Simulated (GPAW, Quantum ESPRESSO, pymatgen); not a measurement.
# Which functional reproduces the cell of Sn2Pt?, part 2 of 2

A determination of Sn2Pt (Journal of Alloys Compd. 215 175 1994; from the Crystallography Open Database) has the symmetry Fm-3m by its coordinates and, in the standard setting, a = 6.4390 Å; the temperature isn't stated. Of 2 other database entries left by a screen for date, conditions and known doubts (one for each paper, copies merged, outliers from papers on other subjects dropped), 2 agree within 0.3 % on the edges; their volumes differ by -0.7 to -0.3 %. The calculations give a static lattice, without the thermal and zero-point expansion that the measured cell holds, so a cell somewhat smaller than measured can be the better one. The base settings aren't converged: a higher cutoff moves the PBEsol volume by -0.8 %. How near does each level of theory come, and at what cost?

Plane-wave DFT relaxations.

So far, conv a (Å): step 2 (PBEsol, the base run (Quantum ESPRESSO, GBRV 1.5 ultrasoft)) 6.44; step 3 (LDA) 6.39; step 4 (vdW-DF-cx) 6.46; step 5 (rVV10) 6.61; step 6 (rev-vdW-DF2) 6.52.

### 7. PBEsol (QE, PseudoDojo)

Level of this step: DFT, PBEsol, plane waves, PseudoDojo 0.4.1 norm-conserving potentials, scalar-relativistic, no spin, cell and ions relaxed at zero pressure, no thermal or zero-point expansion (Quantum ESPRESSO).

Quantum ESPRESSO runs PBEsol again with another set of potentials, PseudoDojo 0.4.1 norm-conserving, and a cutoff of 1143 eV that wasn't tested.

File pw.in:

```
&control
  calculation = 'vc-relax'
  pseudo_dir = './'
  outdir = './tmp'
  disk_io = 'none'
  tstress = .true.
  tprnfor = .true.
  forc_conv_thr = 3.89e-04
  etot_conv_thr = 1.0e-4
  nstep = 60
/
&system
  ibrav = 0
  nat = 3
  ntyp = 2
  ecutwfc = 84
  ecutrho = 336
  occupations = 'smearing'
  smearing = 'fd'
  degauss = 0.00367
/
&electrons
  conv_thr = 1.5e-08
  mixing_beta = 0.4
  electron_maxstep = 120
/
&ions
/
&cell
  press_conv_thr = 0.15
/
ATOMIC_SPECIES
  Sn 118.710 Sn.upf
  Pt 195.084 Pt.upf
CELL_PARAMETERS angstrom
  0.00000000 3.21950000 3.21950000
  3.21950000 0.00000000 3.21950000
  3.21950000 3.21950000 0.00000000
ATOMIC_POSITIONS crystal
  Sn 0.25000000 0.25000000 0.25000000
  Sn 0.75000000 0.75000000 0.75000000
  Pt 0.00000000 0.00000000 0.00000000
K_POINTS automatic
  9 9 9 0 0 0
```

On the command line:

```bash
$ OMP_NUM_THREADS=1 mpirun -n 4 pw.x -nk 4 -in pw.in > pw.x.log
```

The program printed:

```text
[banner, memory and clock lines left out]
Program PWSCF v.7.5 starts

          URL

     Message from routine setup:
     using ibrav=0 with symmetry is DISCOURAGED, use correct ibrav instead

     G-vector sticks info

     bravais-lattice index     =            0
     lattice parameter (alat)  =       8.6040  a.u.
     unit-cell volume          =     450.3933 (a.u.)^3
     number of atoms/cell      =            3
[...]
Total force =     0.000000     Total SCF correction =     0.000000

     Computing stress (Cartesian axis) and pressure

          total   stress  (Ry/bohr**3)                   (kbar)     P=       -0.08
[...]
-0.00000000  -0.00000056  -0.00000000           -0.00       -0.08       -0.00
  -0.00000000  -0.00000000  -0.00000056           -0.00       -0.00       -0.08

     Message from routine punch:
     Nothing written, as per user request (disk_io='none')

     [... timings left out ...]
[key lines of the parts left out:]
!    total energy              =    -575.73585707 Ry
the Fermi energy is    14.4310 ev
convergence has been achieved in  11 iterations
```

It took 2.1 min on 4 MPI ranks of Arm Neoverse V1, shared host; peak memory 0.46 GiB.

Conventional cell: a = 6.4589 Å (+0.31 %); volume 22.455 Å³ an atom.

PBEsol (QE, PseudoDojo): volume error +0.9 %, against +0.2 % for PBEsol; the edges move by 0.23 % at most; the base run's own cutoff isn't converged, which accounts for part at most of it.

### 8. PBEsol-D3(BJ)

A dispersion term is added to PBEsol, to see how much it pulls the cell in.

Edit pw.in of step 7 so:

```diff
@@ -15,4 +15,4 @@
   ntyp = 2
-  ecutwfc = 84
-  ecutrho = 336
+  ecutwfc = 40
+  ecutrho = 240
   occupations = 'smearing'
@@ -20,2 +20,5 @@
   degauss = 0.00367
+  vdw_corr = 'dft-d3'
+  dftd3_version = 4
+  dftd3_threebody = .false.
 /
@@ -32,4 +35,4 @@
 ATOMIC_SPECIES
-  Sn 118.710 Sn.upf
-  Pt 195.084 Pt.upf
+  Sn 118.710 sn_pbesol_v1.4.uspp.F.UPF
+  Pt 195.084 pt_pbesol_v1.4.uspp.F.UPF
 CELL_PARAMETERS angstrom
```

The program printed:

```text
[banner, memory and clock lines left out]
Program PWSCF v.7.5 starts

          URL

     Message from routine setup:
     using ibrav=0 with symmetry is DISCOURAGED, use correct ibrav instead

     G-vector sticks info

     bravais-lattice index     =            0
     lattice parameter (alat)  =       8.6040  a.u.
     unit-cell volume          =     450.3933 (a.u.)^3
     number of atoms/cell      =            3
[...]
Computing stress (Cartesian axis) and pressure

     negative rho (up, down):  1.725E-01 0.000E+00
          total   stress  (Ry/bohr**3)                   (kbar)     P=        1.57
[...]
-0.00000000   0.00001065  -0.00000000           -0.00        1.57       -0.00
  -0.00000000  -0.00000000   0.00001065           -0.00       -0.00        1.57

     Message from routine punch:
     Nothing written, as per user request (disk_io='none')

     [... timings left out ...]
[key lines of the parts left out:]
!    total energy              =    -528.58252671 Ry
the Fermi energy is    14.8055 ev
convergence has been achieved in  14 iterations
```

Wall time 52 s (4 MPI ranks); peak memory 0.38 GiB; 3.4 min of CPU time.

Conventional cell: a = 6.3712 Å (-1.05 %); volume 21.551 Å³ an atom.

PBEsol-D3(BJ): volume error -3.1 %, against +0.2 % for PBEsol; the edges move by 1.13 % at most.

### 9. Side by side

```csv
run,Δa (%),ΔV (%),wall time
PBEsol,+0.08,+0.2,46 s
LDA,-0.69,-2.1,51 s
vdW-DF-cx,+0.36,+1.1,74 s
rVV10,+2.66,+8.2,76 s
rev-vdW-DF2,+1.19,+3.6,83 s
"PBEsol (QE, PseudoDojo)",+0.31,+0.9,2.1 min
PBEsol-D3(BJ),-1.05,-3.1,52 s
```

Quantum ESPRESSO times are on 4 MPI ranks of Arm Neoverse V1, shared host.

### 10. Results

* measured volume: 22.247 Å³ an atom
* range over the levels shown, base settings: -3.1 to +8.2 %
* a, PBEsol: 6.4441 Å (measured 6.4390 Å)

What this shows: Among the levels shown here at base settings, second runs of a level in another program or with other potentials apart, nearest the measured volume is PBEsol (+0.2 %) and furthest rVV10 (+8.2 %). Thermal and zero-point motion add to the measured volume, from a few tenths of a percent in stiff or open networks to a few percent in soft salts, soft metals and crystals of the lightest elements, and a static lattice lacks it, so the fair target lies somewhat below the measured value, by an amount that wasn't calculated. The other entries differ from the reference by up to 0.7 % in volume. The order among levels that lie close together is therefore not settled, and convergence was looked at for the base level at most. PBEsol adds 2.3 points of volume to LDA, and the two bracket it. Dispersion changes the volume by -3.4 points in PBEsol-D3(BJ). PBEsol (QE, PseudoDojo) lands +0.7 points from the PBEsol run with GBRV potentials; the base run's own cutoff isn't converged, which accounts for part at most of it. A further PBEsol run with a higher cutoff moved an edge by 0.28 % and the volume by -0.8 %, so the base settings aren't converged to better than that, and agreement or rank within it isn't safe. No run shown here has spin-orbit coupling, which can matter for elements this heavy. Among the Quantum ESPRESSO levels shown, wall times run from 46 s (PBEsol) to 83 s (rev-vdW-DF2); they depend on the number of relaxation steps and on a shared host as well as on the functional. The series held 9 more runs that this account leaves out, of which 2 used unsound settings on purpose. Their results may lie outside the ranges given here.

[Logs are printed without paths, hosts, clocks, repeated set-up lines and the standing remarks that a program may print on its own settings, such as how far it seeks lower states.]

[Hosts, paths, dates, database ids (printed as entryN), source tags and the programs' standing remarks are cut or masked in the printed files.]

[Quantum ESPRESSO's closing line is left out.]
